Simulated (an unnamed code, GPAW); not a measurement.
## Te2Pd (model structure): what the settings do to the optical spectrum

Settings are changed, step by step, from a base run on Te2Pd (model structure). The structure is a model built here, which may or may not match a known phase. The cell is first relaxed with the unnamed code.

Calculated with GPAW 26.7.0; DFT, LDA, plane-wave PAW (GPAW data sets), scalar-relativistic, RPA, optical limit.

This is a report of a sequence of runs, with most program output left out.

## Step 1: Starting point

The cell holds 3 atoms: 2 Te and 1 Pd. Cell: a = 3.991 Å, b = 3.991 Å, c = 29.276 Å, α = 90.0°, β = 90.0°, γ = 120.0°. All Ni replaced by Pd in a single layer of NiTe2. Vacuum lies along c. The height across the vacuum is the one that the program set for its solve, not the one typed.

## Step 2: Relaxation

The structure was built or cut out here, so it is relaxed before any spectrum is computed.

This step: DFT, LDA, plane-wave PAW, default files, scalar-relativistic, relaxation (unnamed code).

Input file input.yaml:

```yaml
crystal:
  lattice:
    - [3.9913087489, 2.9e-09, 0.0]
    - [-1.995654377, 3.4565747695, 0.0]
    - [0.0, 0.0, 18.6485]
  atoms:
    - { symbol: Te, position: [0.0, 0.0, 0.57340769] }
    - { symbol: Te, position: [0.6666666667, 0.3333333333, 0.42659231] }
    - { symbol: Pd, position: [0.3333333333, 0.6666666667, 0.5] }
  periodic: [true, true, false]
kpoints:
  mp_grid: { grid: [7, 7, 1] }
scf:
  occupations: { method: fermi_dirac, width: 0.05 }
hamiltonian:
  xc: lda
output:
  forces: true
  stress: true
relax:
  f_tol: 0.02
  max_steps: 50
  cell: {}
```

Run with:

```console
$ dft run input.yaml --threads 1 --pin off --max-ram 4096MiB --backend cpu --events-out ev --progress --plain --runs-dir out
```

Run time: 31 s. Hardware: 1 thread of Arm Neoverse V2, shared host; peak memory 0.49 GiB.

With the open boundary the program solves in a cell lengthened to 29.3 Å along the normal; volumes below are of that cell.

The steps of the relaxation:

```
step  energy less that of the first step (eV)  largest force component (eV/Å)  volume (Å³)
   1                                   0.0000                          0.4096       403.90
   2                                   0.1030                          1.2399       394.65
   3                                  -0.0319                          0.0403       395.42
   4                                  -0.0340                          0.0241       391.65
   5                                  -0.0341                          0.0055       390.96
  6*                                  -0.0335                          0.0055       390.96
```

Relaxation steps marked * repeat the geometry before them on a plane-wave basis chosen anew for their cell, so energy and pressure can jump there. Relaxation step 2 was tried and not accepted.

The run keeps the 12 symmetry operations that it works with, so distortions that break them were not tested.

```
cell as run  before  after  change
      a (Å)   3.991  3.927  -1.6 %
      b (Å)   3.991  3.927  -1.6 %
```

Final coordinates:

```cif
data_structure
_symmetry_space_group_name_H-M 'P 1'
_symmetry_Int_Tables_number 1
_cell_length_a 3.9269
_cell_length_b 3.9269
_cell_length_c 29.2758
_cell_angle_alpha 90.000
_cell_angle_beta 90.000
_cell_angle_gamma 120.000
_cell_volume 390.96
loop_
_atom_site_label
_atom_site_type_symbol
_atom_site_fract_x
_atom_site_fract_y
_atom_site_fract_z
_atom_site_occupancy
Te1 Te 0.00000 0.00000 0.36501 1
Te2 Te 0.66667 0.33333 0.27198 1
Pd3 Pd 0.33333 0.66667 0.31850 1
```

The relaxation ends with a largest force component of 0.0055 eV/Å.

## Step 3: Ground state

First the ground state: is it a metal or has it a gap?

This step: DFT, LDA, plane-wave PAW (GPAW data sets), scalar-relativistic, ground state (GPAW 26.7.0).

The cell differs from the one that the last finished run ended in (c 29.276 → 18.648 Å).

Input file gs.py:

```python
from ase import Atoms
from ase.dft.bandgap import bandgap
from gpaw import GPAW, PW, FermiDirac

atoms = Atoms(['Te', 'Te', 'Pd'],
              cell=[[3.926883582501, 0.000000002864, 0.000000000000],
                    [-1.963441793731, 3.400780938717, 0.000000000000],
                    [0.000000000000, 0.000000000000, 18.648500000000]],
              scaled_positions=[[1.000000000000, 1.000000000000, 0.573019159500],
                                [0.666666666667, 0.333333333333, 0.426980840500],
                                [0.333333333333, 0.666666666667, 0.500000000000]],
              pbc=[True, True, False])
atoms.calc = GPAW(mode=PW(500), xc='LDA', kpts={'size': (7, 7, 1), 'gamma': True},
                  occupations=FermiDirac(0.05), maxiter=150, txt='gs.txt')
print('energy (eV)', atoms.get_potential_energy())
print('Fermi level (eV)', atoms.calc.get_fermi_level())
print('valence electrons', atoms.calc.get_number_of_electrons())
print('gap (eV)', bandgap(atoms.calc, output=None)[0])
print('direct gap (eV)', bandgap(atoms.calc, direct=True, output=None)[0])
atoms.calc.write('gs.gpw')
```

Run with:

```console
$ OMP_NUM_THREADS=1 python gs.py
```

Numbers from this step:

```
energy                 : -13.56 eV
Fermi energy           : -0.9930 eV
gap on the k-mesh      : 0.2774 eV
direct gap on the mesh : 1.026 eV
electrons              : 28
```

There is a gap, 0.28 eV on this mesh (points off the mesh can give less), so no carriers' term is needed.

## Step 4: Bands for the response

The response needs many more empty bands than the density does.

This step: DFT, LDA, plane-wave PAW (GPAW data sets), scalar-relativistic, bands at fixed density (GPAW 26.7.0).

Input file nscf.py:

```python
from ase.dft.bandgap import bandgap
from gpaw import GPAW, FermiDirac

calc = GPAW('gs.gpw').fixed_density(kpts={'size': (24, 24, 1), 'gamma': True}, nbands=60, convergence={'bands': 54},
                                    occupations=FermiDirac(0.001), txt='nscf.txt')
print('gap (eV)', bandgap(calc, output=None)[0])
print('direct gap (eV)', bandgap(calc, direct=True, output=None)[0])
print('top band over the Fermi level (eV)', min(calc.get_eigenvalues(kpt=k)[53] for k in range(len(calc.get_ibz_k_points()))) - calc.get_fermi_level())
calc.write('full.gpw', mode='all')
```

Run with:

```console
$ OMP_NUM_THREADS=1 python nscf.py
```

This step gave:

| Quantity | Value |
| --- | --- |
| gap on the k-mesh | 0.1899 eV |
| direct gap on the mesh | 0.6080 eV |

## Step 5: Dielectric function, RPA

Transitions between filled and empty bands, summed over the zone, give the optical response, so mesh, band count and broadening shape it.

The induced potential is part of this response.

This step: DFT, LDA, plane-wave PAW (GPAW data sets), scalar-relativistic, RPA, optical limit (GPAW 26.7.0).

Input file df.py:

```python
from gpaw.response.df import DielectricFunction

df = DielectricFunction('full.gpw', frequencies={'type': 'nonlinear', 'domega0': 0.03, 'omega2': 8},
                        ecut=30,
                        eta=0.15,
                        nbands=54,
                        truncation='2D',
                        txt='df.txt')
for direction in ['x', 'z']:
    df.get_polarizability(xc='RPA', direction=direction, filename=f'df_{direction}.csv')
```

Run with:

```console
$ OMP_NUM_THREADS=1 python df.py
```

Read-outs, printed or worked out from the files:

```
static polarisability along x : 18.83 Å
strongest absorbance peak     : 1.108 eV
peak absorbance               : 13.30 %
```

Values under the direct gap are tails of Lorentzian lines. Absorbance of the free sheet, E ∥ x against photon energy; read off at these points:

```
photon energy (eV)  absorbance of the free sheet, E ∥ x (%)
              0.00                                        0
              0.50                                     1.93
              1.00                                     12.1
              1.11                                     13.3
              1.50                                     9.72
              2.00                                     8.96
              2.50                                     9.34
              3.00                                     7.86
              3.26                                     9.24
              3.50                                     6.46
              4.00                                     4.40
              4.50                                     5.76
              5.00                                     5.53
              5.50                                     11.1
              5.71                                     12.3
              6.00                                     11.1
              6.50                                     9.99
              7.00                                     9.28
              7.50                                     7.37
              8.00                                     6.25
              8.50                                     5.82
              9.00                                     7.20
              9.50                                     7.01
             10.00                                     8.36
             10.50                                     7.20
             11.00                                     6.16
             11.50                                     6.18
             12.00                                     5.58
             12.50                                     5.03
             13.00                                     5.09
             13.50                                     5.56
             14.00                                     5.58
             14.50                                     5.03
             15.00                                     4.32
             15.50                                     3.99
             16.00                                     3.75
             16.50                                     3.32
```

## Step 6: Tetrahedron sum

Tetrahedron integration interpolates energies linearly between mesh points.

Changes to df.py since step 5:

```diff
@@ -7,4 +7,5 @@
                         truncation='2D',
+                        integrationmode='tetrahedron integration',
                         txt='df.txt')
-for direction in ['x', 'z']:
+for direction in ['x']:
     df.get_polarizability(xc='RPA', direction=direction, filename=f'df_{direction}.csv')
```

Run with:

```console
$ OMP_NUM_THREADS=1 python df.py
```

This step gave:

```
static polarisability along x : 14.65 Å
strongest absorbance peak     : 1.153 eV
peak absorbance               : 12.10 %
```

The tetrahedron sum gives smoother curves; where it departs from the point sum, at least one of the two isn't converged on this mesh.

The runs together. Table of absorbance of the free sheet by photon energy; read off at these points:

```
photon energy (eV)  base run (%)  tetrahedron sum (%)
              0.00             0                    0
              0.50          1.93                0.776
              1.00          12.1                 10.5
              1.11          13.3                 12.0
              1.14          13.2                 12.1
              1.50          9.72                 10.2
              2.00          8.96                 8.49
              2.50          9.34                 10.2
              3.00          7.86                 8.55
              3.26          9.24                 9.98
              3.50          6.46                 6.77
              4.00          4.40                 4.30
              4.50          5.76                 5.91
              5.00          5.53                 4.74
              5.50          11.1                 7.87
              5.71          12.3                 9.83
              5.92          11.5                 10.5
              6.00          11.1                 10.3
              6.50          9.99                 9.25
              7.00          9.28                 8.63
              7.50          7.37                 7.45
              8.00          6.25                 6.04
              8.50          5.82                 5.67
              9.00          7.20                 7.19
              9.50          7.01                 6.72
             10.00          8.36                 7.36
             10.50          7.20                 6.78
             11.00          6.16                 5.95
             11.50          6.18                 5.95
             12.00          5.58                 5.42
             12.50          5.03                 5.21
             13.00          5.09                 5.38
             13.50          5.56                 5.56
             14.00          5.58                 5.58
             14.50          5.03                 4.76
             15.00          4.32                 4.05
             15.50          3.99                 3.86
             16.00          3.75                 3.55
             16.50          3.32                 3.15
```

The static polarisability goes from 18.8 to 14.7 Å and the strongest peak goes from 1.11 to 1.15 eV.

## Step 7: Fewer bands

How many empty bands does the window need?

Changes to df.py since step 6:

```diff
@@ -5,5 +5,4 @@
                         eta=0.15,
-                        nbands=54,
+                        nbands=27,
                         truncation='2D',
-                        integrationmode='tetrahedron integration',
                         txt='df.txt')
```

Run with:

```console
$ OMP_NUM_THREADS=1 python df.py
```

Read-outs, printed or worked out from the files:

- static polarisability along x: 18.66 Å
- strongest absorbance peak: 1.109 eV
- peak absorbance: 13.23 %

The runs together. The absorbance of the free sheet by photon energy; read off at these points:

```
photon energy (eV)  base run (%)  fewer bands (%)
              0.00             0                0
              0.50          1.93             1.92
              1.00          12.1             12.0
              1.11          13.3             13.2
              1.50          9.72             9.68
              2.00          8.96             8.96
              2.50          9.34             9.38
              3.00          7.86             7.94
              3.26          9.24             9.39
              3.50          6.46             6.64
              4.00          4.40             4.48
              4.50          5.76             5.86
              5.00          5.53             5.57
              5.50          11.1                -
              5.71          12.3                -
              6.00          11.1                -
              6.50          9.99                -
              7.00          9.28                -
              7.50          7.37                -
              8.00          6.25                -
              8.50          5.82                -
              9.00          7.20                -
              9.50          7.01                -
             10.00          8.36                -
             10.50          7.20                -
             11.00          6.16                -
             11.50          6.18                -
             12.00          5.58                -
             12.50          5.03                -
             13.00          5.09                -
             13.50          5.56                -
             14.00          5.58                -
             14.50          5.03                -
             15.00          4.32                -
             15.50          3.99                -
             16.00          3.75                -
             16.50          3.32                -
```

The static polarisability goes from 18.8 to 18.7 Å and the strongest peak stays at 1.11 eV.

## Step 8: Broadening, 0.3 eV

The broadening is typed; it stands in for lifetimes and for the finite mesh, and it sets peak heights.

Changes to df.py since step 7:

```diff
@@ -4,4 +4,4 @@
                         ecut=30,
-                        eta=0.15,
-                        nbands=27,
+                        eta=0.3,
+                        nbands=54,
                         truncation='2D',
```

Run with:

```console
$ OMP_NUM_THREADS=1 python df.py
```

Numbers from this step:

| Item | Value |
| --- | --- |
| static polarisability along x | 17.73 Å |
| strongest absorbance peak | 5.783 eV |
| peak absorbance | 10.92 % |

The runs together. Absorbance of the free sheet against photon energy; read off at these points:

```
photon energy (eV)  base run (%)  broadening, 0.3 eV (%)
              0.00             0                       0
              0.50          1.93                    2.11
              1.00          12.1                    9.35
              1.11          13.3                    10.2
              1.21          12.4                    10.5
              1.50          9.72                    9.75
              2.00          8.96                    8.97
              2.50          9.34                    8.82
              3.00          7.86                    8.08
              3.26          9.24                    8.13
              3.50          6.46                    6.87
              4.00          4.40                    5.17
              4.50          5.76                    5.68
              5.00          5.53                    6.39
              5.50          11.1                    10.0
              5.71          12.3                    10.9
              5.77          12.2                    10.9
              6.00          11.1                    10.7
              6.50          9.99                    9.85
              7.00          9.28                    8.96
              7.50          7.37                    7.60
              8.00          6.25                    6.56
              8.50          5.82                    6.31
              9.00          7.20                    7.00
              9.50          7.01                    7.20
             10.00          8.36                    7.87
             10.50          7.20                    7.11
             11.00          6.16                    6.33
             11.50          6.18                    6.13
             12.00          5.58                    5.64
             12.50          5.03                    5.17
             13.00          5.09                    5.21
             13.50          5.56                    5.49
             14.00          5.58                    5.43
             14.50          5.03                    4.99
             15.00          4.32                    4.41
             15.50          3.99                    4.07
             16.00          3.75                    3.80
             16.50          3.32                    3.42
```

The static polarisability goes from 18.8 to 17.7 Å and the strongest peak, at 1.11 eV before, now lies at 5.78 eV (another peak of like height takes the lead).

## Step 9: The ladder

The runs compared:

```
no.                       run  static polarisability along x (Å)
  1  dielectric function, RPA                              18.83
  2           tetrahedron sum                              14.65
  3               fewer bands                              18.66
  4        broadening, 0.3 eV                              17.73
```

## Step 10: Results

```yaml
static_polarisability_along_x: 18.8 Å
strongest_absorbance_peak: 1.11 eV
peak_absorbance: 13.3 %
```

**Reading.** The static polarisability moves most in “tetrahedron sum” (-22 %) and “broadening, 0.3 eV” (-6 %). It changes by under 1 % in “fewer bands”. In the base run the highest peak of the absorbance is 13.3 % of normally incident light, at 1.11 eV (E ∥ x, up to 17 eV). Across the runs of step 9 the static polarisability along x runs from 14.7 Å (tetrahedron sum) to 18.8 Å (dielectric function, RPA). Excitons and phonon-assisted transitions are missing; LDA gaps are as a rule too small, which pulls the onset down and the polarisability up. Spin-orbit coupling is left out although heavy atoms are present. The sum runs over mesh points, so small or evenly spaced maxima can still be ripples of the mesh. The curves end at 17 eV, about where the summed bands run out. GPAW gives the polarisability directly, with the Coulomb interaction cut off across the sheet. The gap is small and seen on the mesh alone; bands may touch between the points, and no carriers' term was added. In this version of GPAW the matrix elements of the optical limit are incomplete, which can lower ε − 1 by up to a tenth where first-row anions or d states rule, and shift it by more in d metals.

[Machine, clock and banner lines and Python warnings are left out of the logs.]

[Logs are printed without paths, hosts, clocks, repeated set-up lines and the standing remarks that a program may print on its own settings, such as how far it seeks lower states.]

[Hosts, paths, dates, database ids (printed as entryN), source tags and the programs' standing remarks are cut or masked in the printed files.]
